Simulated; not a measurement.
# V_Ga-Bi_N in GaN (F-43m), charge −1, part 2 of 2

How does the lattice of GaN (F-43m) respond to V_Ga-Bi_N at charge −1, and which states lie at the filling edge? The model is a cell of 54 host atoms with 1 site emptied and Bi put on another atom's site.

Plane-wave PAW DFT, r2SCAN; relaxation and single points of a defect supercell at fixed charge in a uniform background.

So far: Starting point; Geometry, r2SCAN.

**3. Single point on the relaxed structure**

Level of this step: plane-wave PAW DFT, r2SCAN; single point of a charged defect supercell on the structure relaxed with r2SCAN; PAW set soft_1.

This run also reports how far each state near the gap is spread.

qm1.point/input.yaml reads:

```yaml
crystal:
  checkpoint: "../qm1.relax.run"
  host: checkpoint
total_charge: -1
basis:
  ecutwfc: 500
  xc_grid: 2
hamiltonian:
  xc: r2scan
  pseudopotentials: { kind: paw, paw: { folder: soft_1 } }
kpoints:
  mp_grid: { grid: [2, 2, 2], shift: [0.5, 0.5, 0.5] }
scf:
  occupations: { method: fixed }
  max_iter: 80
output:
  forces: true
  eigenvalues: true
  charged_corrections:
    epsilon: 6.0
    static_epsilon: 10.56
    defect_position: [0.375, 0.541667, 0.708333]
  eigenstates: { localisation: true }
  populations: true
  band_densities: [{ bands: [v1, v1] }, { bands: [c1, c1] }]
  write_density: true
  write_potential: true
  volumetric_format: npy
checkpoint:
  read: "../qm1.relax.run"
  write: "../qm1.point.run"
  compress: false
  write_wavefunctions: false
  write_every: 100000
```

Command:

```console
$ dft run input.yaml --threads 4 --pin off --max-ram 15073MiB --backend cpu --events-out ev --progress --plain --runs-dir out
```

Numbers of over 12 decimals in the logs are rounded to 6 here.

Log:

```text
[...]
crystal.checkpoint: the structure is that of <dir>, a `relax` run, at its step 9: its result, under r2scan at a charge of -1 e; 53 atoms read, 0 with a starting moment; crystal.structure_sha256 for this input is
[...]
Crystal: 53 atoms, lattice volume = 614.353 Å³
Basis set: ecut = 500 eV, 15593 PW (Γ), exchange–correlation on 144×144×144 points (8 copies of the dense FFT grid, shifted against one another)
Bands: 295, of which v1, the nominal top of the filled ones, is band 242 counted from 1 (241 counted from 0)
Symmetry: 1 space group operations
[...]
k-points: 4 of 8 (time reversal used)
[...]
Stability of the state it starts from, as read at its close in the unpolarized treatment: not read negative (Ritz values of 1 − χ₀K, real part plus size of imaginary part, from 1.1 to 1.3, by its mixing steps under no symmetry)
[...]
SCF iter   1: F=—  HF=-120980.895473 eV  |F-HF|=—  |Δ(HF+E_count)|=         —  Δρ=1.60e-6  dr2=1.50e-8  dr2_τ=2.34e-9  ethr=9.80e-12  ⟨swp⟩=3.0  Hψ=2910  notcnv=0
[...]
SCF iter   2: F=-120980.895473 eV  HF=-120980.895473 eV  |F-HF|=3.35e-9  |Δ(HF+E_count)|=   6.20e-9  Δρ=9.99e-7  dr2=5.56e-9  dr2_τ=3.07e-10  ethr=3.10e-12  ⟨swp⟩=6.0  Hψ=5392  notcnv=0
SCF 1 converged in 2 iterations: F = -120980.895473 eV  dr2 = 5.56e-9
[...]
SCF converged after 2 iterations
Free energy (F): -120980.895473 eV
[...]
Internal energy: -120980.895473 eV  (E = F + TS)
E sigma→0 (E₀):  -120980.895473 eV
Fermi energy:    11.663906 eV
[...]
--- Forces (eV/Å), atoms counted from 1 ---
  atom   1  Ga     0.00260924     0.00437492    -0.00195826
  atom   2  N      0.00353639    -0.00248179     0.00023663
  [... 15 atoms left out ...]
  atom  18  N     -0.00178884     0.00216381    -0.00129762
  [... 6 atoms left out ...]
  atom  25  Ga    -0.00535194     0.00040486    -0.00038889
  [... 3 atoms left out ...]
  atom  29  Ga     0.00627613    -0.00493466     0.00132570
  atom  30  Bi    -0.00557628     0.00104181    -0.00807805
  atom  31  Ga     0.00545916     0.00373953     0.00359262
  [... 2 atoms left out ...]
  atom  34  N     -0.00387286    -0.00049192    -0.00028890
  atom  35  N     -0.00360386     0.00114539    -0.00488882
  [... 10 atoms left out ...]
  atom  46  Ga     0.00171196     0.00238129     0.00108477
  [... 3 atoms left out ...]
  atom  50  Ga    -0.00308084    -0.00207120     0.00266602
  [... 1 atom left out ...]
  atom  52  Ga     0.00528842     0.00361521     0.00438885
  [... 1 atom left out ...]
  max |Σ_I F_I| component: 1.32e-3 eV/Å
--- Charged-cell corrections in eV (Makov–Payne, q = -1.000 e, ε = 6.000 of the electrons, 10.560 with the ions) ---
[...]
E_corr1          = +0.407697  (monopole, q²α_M/2εL)
  F Makov-Payne    = n/a  (the rows are of the electrons' constant alone; dft place-levels tells what screens the charge)
[...]
--- Band table (eV) ---
[...]
[... further k-points left out ...]
--- Löwdin populations: 53 sites ---
  site symbol       q [e]
     0     Ga     12.1747
     1      N      5.8164
  [... 15 atoms left out ...]
    17      N      5.8347
  [... 6 atoms left out ...]
    24     Ga     12.4794
  [... 3 atoms left out ...]
    28     Ga     12.4590
    29     Bi     14.2717
    30     Ga     12.1865
  [... 2 atoms left out ...]
    33      N      5.8341
    34      N      5.8292
  [... 10 atoms left out ...]
    45     Ga     12.4813
  [... 3 atoms left out ...]
    49     Ga     12.1877
  [... 1 atom left out ...]
    51     Ga     12.1866
  [... 1 atom left out ...]
  spilling = 0.001820 (of n_electrons = 484.000000)
--- Band densities, each state counted as filled ---
  window                                       electrons  max residual (eV)  cut levels
  bands: [v1, v1]                               2.000000             3.0e-9           0
  bands: [c1, c1]                               2.000000             3.7e-5           0
```

Run time: 43 s. Hardware: 4 threads of Arm Neoverse V2, shared host; peak memory 4.3 GiB; 2.8 min of CPU time.

From eigenstates.tsv, first k-point; energies on the run's zero. The participation number counts the atoms that a state is spread over, of 53; bands count from 0.

```csv
spin,band,energy (eV),occupation,participation,largest share on,share
both,236,9.071,2.00,23.3,N35,0.13
both,237,9.213,2.00,16.5,N18,0.14
both,238,9.443,2.00,31.4,N14,0.05
both,239,9.479,2.00,25.4,N18,0.07
both,240,11.219,2.00,10.3,Bi30,0.21
both,241,11.664,2.00,9.7,Bi30,0.22
both,242,12.218,0.00,10.8,Bi30,0.20
both,243,12.689,0.00,51.2,N35,0.03
both,244,14.235,0.00,47.1,Ga25,0.04
both,245,14.255,0.00,46.9,Ga29,0.04
both,246,14.290,0.00,46.5,Ga29,0.05
```

Valence electrons by atom (Löwdin), nearest atoms first, with the excess over far atoms of the same element, which can also hold differences between inequivalent host sites (the log counts sites from 0):

```csv
atom,distance from the centre (Å),electrons,excess
Bi30,0.07,14.272,-
N35,2.51,5.829,0.012
N34,2.53,5.834,0.017
N18,2.54,5.835,0.018
Ga46,2.55,12.481,0.304
Ga25,2.55,12.479,0.302
Ga29,2.57,12.459,0.282
Ga52,3.33,12.187,0.009
```

Smooth density of the highest filled band in the bc plane at fractional x = 0.375, through the centre, with atoms of Ga and N and Bi within 0.45 Å of it.

Values in units of 1e-2 Å⁻³, 13 rows by 16 columns, each cell a mean:
```
0.0 0.0 0.1 0.2 1.1 2.4 3.2 1.8 0.4 0.1 0.0 0.1 0.1 0.1 0.0 0.0
0.1 0.1 0.1 0.2 0.8 2.5 5.4 6.1 3.6 0.8 0.2 0.4 0.6 0.5 0.2 0.1
0.6 0.7 0.7 0.3 1.1 1.7 2.0 2.4 3.5 2.9 0.6 5.2 2.6 1.6 0.8 0.3
0.5 0.8 0.7 0.3 1.5 4.0 4.4 1.7 5.7 4.2 1.1 2.3 4.8 0.7 0.8 0.4
0.2 0.1 0.1 0.1 0.3 2.1 5.6 5.8 3.7 3.2 0.8 0.2 0.4 0.2 0.1 0.2
0.0 0.0 0.0 0.1 0.2 0.4 1.2 2.8 3.3 2.1 0.5 0.3 0.1 0.0 0.0 0.0
0.1 0.2 0.1 0.0 0.1 0.6 3.0 1.5 0.4 0.4 0.4 4.1 3.2 0.2 0.0 0.0
0.1 0.1 0.1 0.0 0.1 0.3 1.4 2.2 0.4 0.0 0.1 2.1 2.9 0.4 0.1 0.0
0.1 0.1 0.1 0.0 0.1 0.3 1.1 1.2 0.2 0.0 0.0 0.1 0.8 1.4 0.7 0.2
0.1 0.0 0.0 0.0 0.1 0.4 0.6 0.5 0.2 0.0 0.0 0.1 0.2 0.5 0.5 0.2
0.5 0.4 0.0 0.0 0.1 0.2 1.4 1.0 0.2 0.0 0.0 0.2 0.2 0.1 0.1 0.1
0.3 0.7 0.3 0.1 0.1 0.5 2.6 1.8 0.2 0.0 0.0 0.2 0.5 0.1 0.0 0.0
0.0 0.2 0.6 0.2 0.3 0.8 1.0 1.9 0.4 0.0 0.0 0.1 0.3 0.1 0.0 0.0
```
Columns run along b (9.5 Å), rows up along c (9.5 Å). Atoms in or near the plane, at fractional coordinates: Ga at (0.00, 0.00), N at (0.09, 0.08), Ga at (0.99, 0.34), N at (0.08, 0.42), Ga at (0.99, 0.67), N at (0.09, 0.75), Ga at (0.34, 0.02), N at (0.41, 0.09), Ga at (0.33, 0.34), N at (0.41, 0.41), Ga at (0.34, 0.66), Bi at (0.55, 0.71), Ga at (0.66, 0.00), N at (0.75, 0.08) and more.

Smooth density of the lowest empty band in the bc plane at fractional x = 0.375, through the centre, with atoms of Ga and N and Bi within 0.45 Å of it.

Ten steps, logarithmic in the rise over the least value, from '0' (-0.02 Å⁻³) to '9' (0.17 Å⁻³), each cell a mean:
```
555555566665555555555555555
555555677776555555555555555
555555677876655555555555555
555555677876566655665666555
666765677876567765787666655
676875678876587776699766666
566676567886588278668865555
555565566777567079865665555
555555555677666679875555555
555555555566656778765555555
555555555555555666555555555
555555555555555555677655555
555555555556555555799865555
555555555555555555689865555
555555555555555555555665555
555555555555555555555676555
555555555555555555555666655
555555555555555555555555555
555555555555555555555555555
666555555555555555555555555
677655555555555555555555555
556775555555555555555555555
556886555555555555555555555
555665555555555555555555555
```
Columns run along b (9.5 Å), rows up along c (9.5 Å). Atoms in or near the plane, at fractional coordinates: Ga at (0.00, 0.00), N at (0.09, 0.08), Ga at (0.99, 0.34), N at (0.08, 0.42), Ga at (0.99, 0.67), N at (0.09, 0.75), Ga at (0.34, 0.02), N at (0.41, 0.09), Ga at (0.33, 0.34), N at (0.41, 0.41), Ga at (0.34, 0.66), Bi at (0.55, 0.71), Ga at (0.66, 0.00), N at (0.75, 0.08) and more.

Electrostatic potential energy in the bc plane at fractional x = 0.375, through the centre, with atoms of Ga and N and Bi within 0.45 Å of it. With pseudopotentials it is smooth inside the atoms' cores, unlike the true potential.

Values in eV, 13 rows by 16 columns, each cell a mean:
```
 25   3  11  11   6  17   4  10  12   6  23  16   6  12   7  15
  4   4  11  13  12   8   6   7  10  11   7   2   7  13  13   9
  1 -22  -1  12  11  12   6 -15 -20  -4  10  -8 -19   6   9  10
  4 -13 -15   4   5   5   6 -21 -33 -32  -8   8  -8  -1   4  15
 23   4  10   6  15  27   4   2 -22 -31 -20   8  14  12   5  28
  6   4  12  12   6   8   3  10   9   1   2  11  14  14  11   6
  0 -10   8  11  11   7  -7   5  12  11  12   3   4  13  12  11
  1 -23 -11   4   6   5 -18 -22   5   4   6  -5 -25  -1   3   7
 18   4   7   4  24  27   3   3   7  11  32  10   2   6   6  32
 13   3  12  11   6  15   4  10  13   7  13  11   5  13   9   9
  4   0  11  12  11   7  -5   7  13  12  10   0   4  12  13  11
  1 -28 -12   6   4   5 -19 -21   7   5   7  -9 -28   1   6   6
 11  -2  -5   4  15  20   3   0   5  11  24   5  -5   0   3  22
```
Columns run along b (9.5 Å; values clipped at the 3rd and 97th percentile), rows up along c (9.5 Å). Atoms in or near the plane, at fractional coordinates: Ga at (0.00, 0.00), N at (0.09, 0.08), Ga at (0.99, 0.34), N at (0.08, 0.42), Ga at (0.99, 0.67), N at (0.09, 0.75), Ga at (0.34, 0.02), N at (0.41, 0.09), Ga at (0.33, 0.34), N at (0.41, 0.41), Ga at (0.34, 0.66), Bi at (0.55, 0.71), Ga at (0.66, 0.00), N at (0.75, 0.08) and more.

From the caveats of place-levels on the r2SCAN run of this state at a 2×2×2 shifted mesh, each cut to its opening words:

- charge −1: its displacements don't fall off away from the defect: farther atoms stand 0.031 Å off the host's places
- charge −1: filled levels lie above empty ones at the fixed electron count

**4. Summary of results**

```yaml
charge: −1
total_moment: none, the run has no spin polarisation
energy_over_the_lowest_state_of_this_charge_uncorrected: 0.17 eV
energy_gained_in_the_first_finished_relaxation_of_this_state_as_set_up: 13.95 eV, from the randomly displaced start
largest_displacement_from_the_ideal_sites: 1.04 Å
atoms_nearest_to_the_centre: Bi 0.07, N 2.51, N 2.53, N 2.54, Ga 2.55, Ga 2.55, Ga 2.57 Å
states_at_the_filling_edge: highest filled above lowest empty
```

**Reading.** At charge −1 the cell relaxes by 13.95 eV from its start (a figure that depends in part on that start) in its first finished relaxation; after the last one (r2SCAN) atoms stand up to 1.04 Å from the ideal sites. place-levels (r2SCAN) holds charge −1 at 2 μB (lowest) and 0 μB (0.18 eV over the lowest), and puts (0/−1) at 2.45 eV (with band filling) (no change of the lowest state) and (−1/−2) at 2.53 eV (with band filling) (no change of the lowest state) above the valence top, with a gap of 2.17 eV. Another run of this charge, with another spin or start, lies 0.17 eV lower under r2SCAN at a 2×2×2 shifted mesh, a margin that sampling or further relaxation can turn. The energy fell by 13.948 eV from the randomly displaced start; against the sites as typed, Bi30 ends farthest off, by 1.04 Å, once the mean shift is taken out. Under r2SCAN at a 2×2×2 shifted mesh, the highest filled level lies above the lowest empty one, over k-points or spin channels, which fixed occupations don't describe. Keep in mind: r2SCAN makes the gap too small and tends to spread out bound carriers; spin–orbit coupling, which can matter with heavy atoms, is left out.

[Logs are printed without paths, hosts, clocks, repeated set-up lines and the standing remarks that a program may print on its own settings, such as how far it seeks lower states.]

[Hosts, paths, dates, database ids (printed as entryN), source tags and the programs' standing remarks are cut or masked in the printed files.]

[A defect's name tells the site on which it was built; relaxed atoms can leave that site.]

[For some hosts the program warned that the k-mesh of the response run may be too coarse for force constants and the static dielectric constant; such warnings are not shown here.]
